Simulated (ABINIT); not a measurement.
# BiTeI (P3m1): a self-consistent loop beyond G0W0, cycle by cycle, part 2 of 3

Wanted: G0W0 and self-consistent gaps of BiTeI (P3m1), with the cost of the cycles.

ABINIT 10.8.3; LDA and many-body steps on it, plane waves. Known limits of the many-body steps: not at the basis limit; exchange with frozen shells missing; no spin-orbit coupling; coarse k mesh.

So far. Step 4 (G0W0): The gap on the mesh goes from 1.12 eV to 1.58 eV, a correction of +0.46 eV. Step 5 (evGW0, cycle 1): Against G0W0 in ABINIT (3×3×2 mesh, 228 bands, screening to 130.6 eV, Godby-Needs plasmon pole), the gap moves by +0.127 eV. This first cycle still uses the starting levels; it takes the full correction, at all points of the mesh, and its linearised value is 1.576 eV.

## (6) evGW0, cycle 2

Level of this step: evGW0 on LDA, plane waves, norm-conserving pseudopotentials (ABINIT).

The corrected levels of the last cycle go back in.

run.abi

```
acell 3*1.0 Angstrom
rprim 
  4.339000001720 -0.000000000399 0.000000000000
  -2.169500000514 3.757684228710 0.000000000000
  0.000000000000 0.000000000000 6.854000000000
ntypat 3
znucl 83 52 53
natom 3
typat 1 2 3
xred 
  -0.000000000000 -0.000000000000 0.921045105949
  0.666666666667 0.333333333333 0.674954292903
  0.333333333333 0.666666666667 0.223300591148
pp_dirpath "pseudos"
pseudos "Bi.upf, Te.upf, I.upf"
ecut 34
ngkpt 3 3 2
nshiftk 1
shiftk 0 0 0
kptopt 1
chksymbreak 0
istwfk *1
occopt 1
irdwfk 1
optdriver 4
nband 228
gwcalctyp 10
ecutsigx 34
symsigma 1
nkptgw 6
kptgw 
  0.0000000000 0.0000000000 0.0000000000
  0.3333333333 0.0000000000 0.0000000000
  0.3333333333 0.3333333333 0.0000000000
  0.0000000000 0.0000000000 0.5000000000
  0.3333333333 0.0000000000 0.5000000000
  0.3333333333 0.3333333333 0.5000000000
bdgw 
  11 23
  11 23
  11 23
  11 23
  11 23
  11 23
ecuteps 4.8
irdscr 1
ppmodel 1
irdqps 1
indata_prefix "in"
outdata_prefix "out"
tmpdata_prefix "tmp"
```

Launch:

```sh
OMP_NUM_THREADS=1 mpirun -n 8 abinit run.abi > log
```

The program printed:

```text
.Version 10.8.3 of ABINIT. v10.8.2 released Aug 2026.

 Symmetries : space group P3 m 1 (#156); Bravais hP (primitive hexag.)
[... echo of the input left out ...]
== DATASET  1 ==================================================================
-   mpi_nproc: 8, omp_nthreads: 1 (-1 if OMP is not activated)

--- !DatasetInfo
iteration_state: {dtset: 1, }
dimensions: {natom: 3, nkpt: 6, mband: 228, nsppol: 1, nspinor: 1, nspden: 1, mpw: 7173, }
cutoff_energies: {ecut:  34.0, pawecutdg:  -1.0, }
[...]
.  kptgw no:  4; Maximum DeltaE = (   0.056   0.000) for band index:  1
.  kptgw no:  5; Maximum DeltaE = (   0.049  -0.000) for band index:  1
.  kptgw no:  6; Maximum DeltaE = (   0.057   0.001) for band index:  1

== END DATASET(S) ==============================================================
================================================================================

 -outvars: echo values of variables after computation  --------
           etotal      0.0000000000E+00
            nband         228
             nkpt           6
          spgroup         156
 [... the other variables as echoed above ...]

 Calculation completed.
```

Wall time 2.4 min (8 MPI ranks of Arm Neoverse V1, shared host); peak memory 2.8 GiB.

Numbers from this step:

- quasiparticle gap on the mesh: 1.625 eV
- gap of the density functional on the mesh: 1.118 eV
- k of the valence top: 0, 0, 0.5
- k of the conduction bottom: 0, 0, 0.5
- least direct quasiparticle gap on the computed points: 1.625 eV

Against the cycle before, the gap moves by −0.078 eV.

## (7) evGW0, cycle 3

run.abi is that of step 6.

The program printed:

```text
.Version 10.8.3 of ABINIT. v10.8.2 released Aug 2026.

 Symmetries : space group P3 m 1 (#156); Bravais hP (primitive hexag.)
[... echo of the input left out ...]
== DATASET  1 ==================================================================
-   mpi_nproc: 8, omp_nthreads: 1 (-1 if OMP is not activated)

--- !DatasetInfo
iteration_state: {dtset: 1, }
dimensions: {natom: 3, nkpt: 6, mband: 228, nsppol: 1, nspinor: 1, nspden: 1, mpw: 7173, }
cutoff_energies: {ecut:  34.0, pawecutdg:  -1.0, }
[...]
.  kptgw no:  4; Maximum DeltaE = (  -0.009   0.001) for band index:  1
.  kptgw no:  5; Maximum DeltaE = (  -0.007   0.000) for band index:  2
.  kptgw no:  6; Maximum DeltaE = (  -0.009   0.001) for band index:  1

== END DATASET(S) ==============================================================
================================================================================

 -outvars: echo values of variables after computation  --------
           etotal      0.0000000000E+00
            nband         228
             nkpt           6
          spgroup         156
 [... the other variables as echoed above ...]

 Calculation completed.
```

It took 2.4 min on 8 MPI ranks; peak memory 2.8 GiB; 19 min of CPU time.

This step gave:

* quasiparticle gap on the mesh: 1.635 eV
* gap of the density functional on the mesh: 1.118 eV
* k of the valence top: 0, 0, 0.5
* k of the conduction bottom: 0, 0, 0.5
* least direct quasiparticle gap on the computed points: 1.635 eV

Against the cycle before, the gap moves by +0.010 eV.

## (8) Screening, 3×3×2 mesh, 228 bands, screening to 130.6 eV

This step: RPA screening on LDA, plane waves, norm-conserving pseudopotentials.

run.abi

```
acell 3*1.0 Angstrom
rprim 
  4.339000001720 -0.000000000399 0.000000000000
  -2.169500000514 3.757684228710 0.000000000000
  0.000000000000 0.000000000000 6.854000000000
ntypat 3
znucl 83 52 53
natom 3
typat 1 2 3
xred 
  -0.000000000000 -0.000000000000 0.921045105949
  0.666666666667 0.333333333333 0.674954292903
  0.333333333333 0.666666666667 0.223300591148
pp_dirpath "pseudos"
pseudos "Bi.upf, Te.upf, I.upf"
ecut 34
ngkpt 3 3 2
nshiftk 1
shiftk 0 0 0
kptopt 1
chksymbreak 0
istwfk *1
occopt 1
irdwfk 1
optdriver 3
nband 228
ecuteps 4.8
inclvkb 2
awtr 1
symchi 1
gwcalctyp 10
mbpt_sciss 0.635 eV
nqptdm 1
qptdm 
  0 0 0
indata_prefix "in"
outdata_prefix "out"
tmpdata_prefix "tmp"
```

The program printed:

```text
.Version 10.8.3 of ABINIT. v10.8.2 released Aug 2026.

 Symmetries : space group P3 m 1 (#156); Bravais hP (primitive hexag.)
[... echo of the input left out ...]
== DATASET  1 ==================================================================
-   mpi_nproc: 8, omp_nthreads: 1 (-1 if OMP is not activated)

--- !DatasetInfo
iteration_state: {dtset: 1, }
dimensions: {natom: 3, nkpt: 6, mband: 228, nsppol: 1, nspinor: 1, nspden: 1, mpw: 7173, }
cutoff_energies: {ecut:  34.0, pawecutdg:  -1.0, }
electrons: {nelect:   3.80000000E+01, charge:   0.00000000E+00, occopt:   1.00000000E+00, tsmear:   1.00000000E-02, }

 SCREENING: Calculation of the susceptibility and dielectric matrices

 Based on a program developped by R.W. Godby, V. Olevano, G. Onida, and L. Reining.
 Incorporated in ABINIT by V. Olevano, G.-M. Rignanese, and M. Torrent.
.Using double precision arithmetic ; gwpc =  8

[... cell and pseudopotentials left out ...]
--------------------------------------------------------------------------------

 ==== K-mesh for the wavefunctions ====
 Number of points in the irreducible wedge :     6
[... list of points left out ...]
 Together with  6 symmetry operations and time-reversal symmetry
 yields    18 points in the full Brillouin Zone.

 ==== Q-mesh for the screening function ====
 Number of points in the irreducible wedge :     6
[... list of points left out ...]
 Together with  6 symmetry operations and time-reversal symmetry
 yields    18 points in the full Brillouin Zone.

 setmesh: FFT mesh size selected  =    25x   25x   48
          total number of points  =        30000

 vcoul_init : cutoff-mode = AUXILIARY_FUNCTION
 q-points for optical limit:   1
     1)      0.000010    0.000020    0.000030

 Dielectric matrix will be calculated only for some
 selected q points provided by the user through the input variables
 nqptdm and qptdm

- screening: taking advantage of time-reversal symmetry
- Maximum band index for partially occupied states nbvw = 19
- Remaining bands to be divided among processors   nbcw = 209
- Number of bands treated by each node ~26

 rdqps: reading QP wavefunctions of the previous step
        looking for file in_QPS
 file not found, 1st iteration initialized with KS eigenelements

 screening : performing a first self-consistency
 update of the energies in W by a scissor operator
 applying a scissor operator of [eV] :   0.635

 Number of electrons calculated from density =   38.0000; Expected =   38.0000
 average of density, n =  0.050389
 r_s =    1.6795
 omega_plasma =   21.6532 [eV]

 calculating chi0 at frequencies [eV] :
  1    0.000000E+00    0.000000E+00
  2    0.000000E+00    2.165320E+01

--------------------------------------------------------------------------------
  q-point number  1        q = ( 0.000000, 0.000000, 0.000000) [r.l.u.]
--------------------------------------------------------------------------------
[... chi0 elements left out ...]
 For q-point:  0.000010 0.000020 0.000030
  dielectric constant =  12.9180
  dielectric constant without local fields =  15.4185

  Average fulfillment of the sum rule on Im[epsilon] for q-point    1 :    104.92  [%]
[... wings left out ...]
== END DATASET(S) ==============================================================
================================================================================

 -outvars: echo values of variables after computation  --------
           etotal      0.0000000000E+00
            nband         228
             nkpt           6
          spgroup         156
 [... the other variables as echoed above ...]

 Calculation completed.
```

Elapsed: 16 s, on 8 MPI ranks; peak memory 2 GiB; 2.2 min of CPU time.

Numbers from this step:

| Item | Value |
| --- | --- |
| ε∞ with local fields, on this mesh, along the program's q direction | 12.92 |
| the same without local fields | 15.42 |
| plasma frequency | 21.65 eV |
| plane waves in the screening matrix | 379 |

This screening uses the functional's bands under a rigid shift, the mean opening of the cycle before.

## (9) Screening, 3×3×2 mesh, 228 bands, screening to 130.6 eV

This step: RPA screening on LDA from quasiparticle energies, plane waves, norm-conserving pseudopotentials.

Edit run.abi of step 8 so:

```diff
@@ -30,7 +30,11 @@
 symchi 1
+irdqps 1
 gwcalctyp 10
-mbpt_sciss 0.635 eV
-nqptdm 1
+nqptdm 5
 qptdm 
-  0 0 0
+  0.3333333333 0.0000000000 0.0000000000
+  0.3333333333 0.3333333333 0.0000000000
+  0.0000000000 0.0000000000 0.5000000000
+  0.3333333333 0.0000000000 0.5000000000
+  0.3333333333 0.3333333333 0.5000000000
 indata_prefix "in"
```

mrgscr.stdin

```
2
merged
q0_SCR
out_SCR
1
```

Launch:

```sh
OMP_NUM_THREADS=1 mpirun -n 8 abinit run.abi > log; mrgscr < mrgscr.stdin
```

The program printed:

```text
.Version 10.8.3 of ABINIT. v10.8.2 released Aug 2026.

 Symmetries : space group P3 m 1 (#156); Bravais hP (primitive hexag.)
[... echo of the input left out ...]
== DATASET  1 ==================================================================
-   mpi_nproc: 8, omp_nthreads: 1 (-1 if OMP is not activated)

--- !DatasetInfo
iteration_state: {dtset: 1, }
dimensions: {natom: 3, nkpt: 6, mband: 228, nsppol: 1, nspinor: 1, nspden: 1, mpw: 7173, }
cutoff_energies: {ecut:  34.0, pawecutdg:  -1.0, }
[...]
q-point number  1        q = ( 0.333333, 0.000000, 0.000000) [r.l.u.]
--------------------------------------------------------------------------------
[... chi0 elements left out ...]
  Average fulfillment of the sum rule on Im[epsilon] for q-point    2 :    113.55  [%]

--------------------------------------------------------------------------------
  q-point number  2        q = ( 0.333333, 0.333333, 0.000000) [r.l.u.]
--------------------------------------------------------------------------------
[... chi0 elements left out ...]
  Average fulfillment of the sum rule on Im[epsilon] for q-point    3 :    108.35  [%]

 [... 3 further q-points ...]
```

It took 26 s on 8 MPI ranks; peak memory 1.8 GiB.

This step gave:

```
plasma frequency                    : 21.65 eV
plane waves in the screening matrix : 379
```

This screening reads the quasiparticle levels of the cycle before.

## (10) evGW, cycle 1

This step: evGW on LDA, plane waves, norm-conserving pseudopotentials.

Edit run.abi of step 9 so:

```diff
@@ -24,12 +24,10 @@
 irdwfk 1
-optdriver 3
+optdriver 4
 nband 228
-ecuteps 4.8
-inclvkb 2
-awtr 1
-symchi 1
-irdqps 1
 gwcalctyp 10
-nqptdm 5
-qptdm 
+ecutsigx 34
+symsigma 1
+nkptgw 6
+kptgw 
+  0.0000000000 0.0000000000 0.0000000000
   0.3333333333 0.0000000000 0.0000000000
@@ -39,2 +37,13 @@
   0.3333333333 0.3333333333 0.5000000000
+bdgw 
+  11 23
+  11 23
+  11 23
+  11 23
+  11 23
+  11 23
+ecuteps 4.8
+irdscr 1
+ppmodel 1
+irdqps 1
 indata_prefix "in"
```

Launch:

```sh
OMP_NUM_THREADS=1 mpirun -n 8 abinit run.abi > log
```

The program printed:

```text
.Version 10.8.3 of ABINIT. v10.8.2 released Aug 2026.

 Symmetries : space group P3 m 1 (#156); Bravais hP (primitive hexag.)
[... echo of the input left out ...]
== DATASET  1 ==================================================================
-   mpi_nproc: 8, omp_nthreads: 1 (-1 if OMP is not activated)

--- !DatasetInfo
iteration_state: {dtset: 1, }
dimensions: {natom: 3, nkpt: 6, mband: 228, nsppol: 1, nspinor: 1, nspden: 1, mpw: 7173, }
cutoff_energies: {ecut:  34.0, pawecutdg:  -1.0, }
[...]
.  kptgw no:  4; Maximum DeltaE = (  -0.055  -0.000) for band index:  1
.  kptgw no:  5; Maximum DeltaE = (  -0.060  -0.000) for band index:  1
.  kptgw no:  6; Maximum DeltaE = (  -0.062   0.001) for band index:  1

== END DATASET(S) ==============================================================
================================================================================

 -outvars: echo values of variables after computation  --------
           etotal      0.0000000000E+00
            nband         228
             nkpt           6
          spgroup         156
 [... the other variables as echoed above ...]

 Calculation completed.
```

Wall time 2.4 min (8 MPI ranks); peak memory 2.8 GiB.

Numbers from this step:

```yaml
quasiparticle_gap_on_the_mesh: 1.717 eV
gap_of_the_density_functional_on_the_mesh: 1.118 eV
k_of_the_valence_top: 0, 0, 0.5
k_of_the_conduction_bottom: 0, 0, 0.5
least_direct_quasiparticle_gap_on_the_computed_points: 1.717 eV
```

Against G0W0 in ABINIT (3×3×2 mesh, 228 bands, screening to 130.6 eV, Godby-Needs plasmon pole), the gap moves by +0.141 eV.

## (11) Screening, 3×3×2 mesh, 228 bands, screening to 130.6 eV

This step: RPA screening on LDA, plane waves, norm-conserving pseudopotentials.

run.abi

```
acell 3*1.0 Angstrom
rprim 
  4.339000001720 -0.000000000399 0.000000000000
  -2.169500000514 3.757684228710 0.000000000000
  0.000000000000 0.000000000000 6.854000000000
ntypat 3
znucl 83 52 53
natom 3
typat 1 2 3
xred 
  -0.000000000000 -0.000000000000 0.921045105949
  0.666666666667 0.333333333333 0.674954292903
  0.333333333333 0.666666666667 0.223300591148
pp_dirpath "pseudos"
pseudos "Bi.upf, Te.upf, I.upf"
ecut 34
ngkpt 3 3 2
nshiftk 1
shiftk 0 0 0
kptopt 1
chksymbreak 0
istwfk *1
occopt 1
irdwfk 1
optdriver 3
nband 228
ecuteps 4.8
inclvkb 2
awtr 1
symchi 1
gwcalctyp 10
mbpt_sciss 0.733 eV
nqptdm 1
qptdm 
  0 0 0
indata_prefix "in"
outdata_prefix "out"
tmpdata_prefix "tmp"
```

The program printed:

```text
.Version 10.8.3 of ABINIT. v10.8.2 released Aug 2026.

 Symmetries : space group P3 m 1 (#156); Bravais hP (primitive hexag.)
[... echo of the input left out ...]
== DATASET  1 ==================================================================
-   mpi_nproc: 8, omp_nthreads: 1 (-1 if OMP is not activated)

--- !DatasetInfo
iteration_state: {dtset: 1, }
dimensions: {natom: 3, nkpt: 6, mband: 228, nsppol: 1, nspinor: 1, nspden: 1, mpw: 7173, }
cutoff_energies: {ecut:  34.0, pawecutdg:  -1.0, }
[...]
[... chi0 elements left out ...]
 For q-point:  0.000010 0.000020 0.000030
  dielectric constant =  12.5978
  dielectric constant without local fields =  15.0051

  Average fulfillment of the sum rule on Im[epsilon] for q-point    1 :    105.26  [%]
[... wings left out ...]
== END DATASET(S) ==============================================================
================================================================================

 -outvars: echo values of variables after computation  --------
           etotal      0.0000000000E+00
            nband         228
             nkpt           6
          spgroup         156
 [... the other variables as echoed above ...]

 Calculation completed.
```

The job ended after 16 s (8 MPI ranks; peak memory 2 GiB; 2.1 min of CPU time).

Numbers from this step:

```
ε∞ with local fields, on this mesh, along the program's q direction : 12.60
the same without local fields                                       : 15.01
plasma frequency                                                    : 21.65 eV
plane waves in the screening matrix                                 : 379
```

This screening uses the functional's bands under a rigid shift, the mean opening of the cycle before.

(Part 2 of 3 ends here.)

[Paths, hosts, dates, memory and timing lines, banners, echoed tables and standing remarks are left out of the program output.]

[Logs are printed without paths, hosts, clocks, repeated set-up lines and the standing remarks that a program may print on its own settings, such as how far it seeks lower states.]

[Runs of the session that timed out or met a known fault of the program may be left out.]

[Hosts, paths, dates, database ids (printed as entryN), source tags and the programs' standing remarks are cut or masked in the printed files.]

[G0W0 gaps are taken among the corrected bands and points alone; a level outside them can change the order at an edge.]

[Where the unnamed code stands beside ABINIT at settings called matched, ABINIT's density can come from a denser mesh and the files from another edition; pairs whose starting gaps differed by over 0.03 eV were left out, so agreement reads better than it is.]
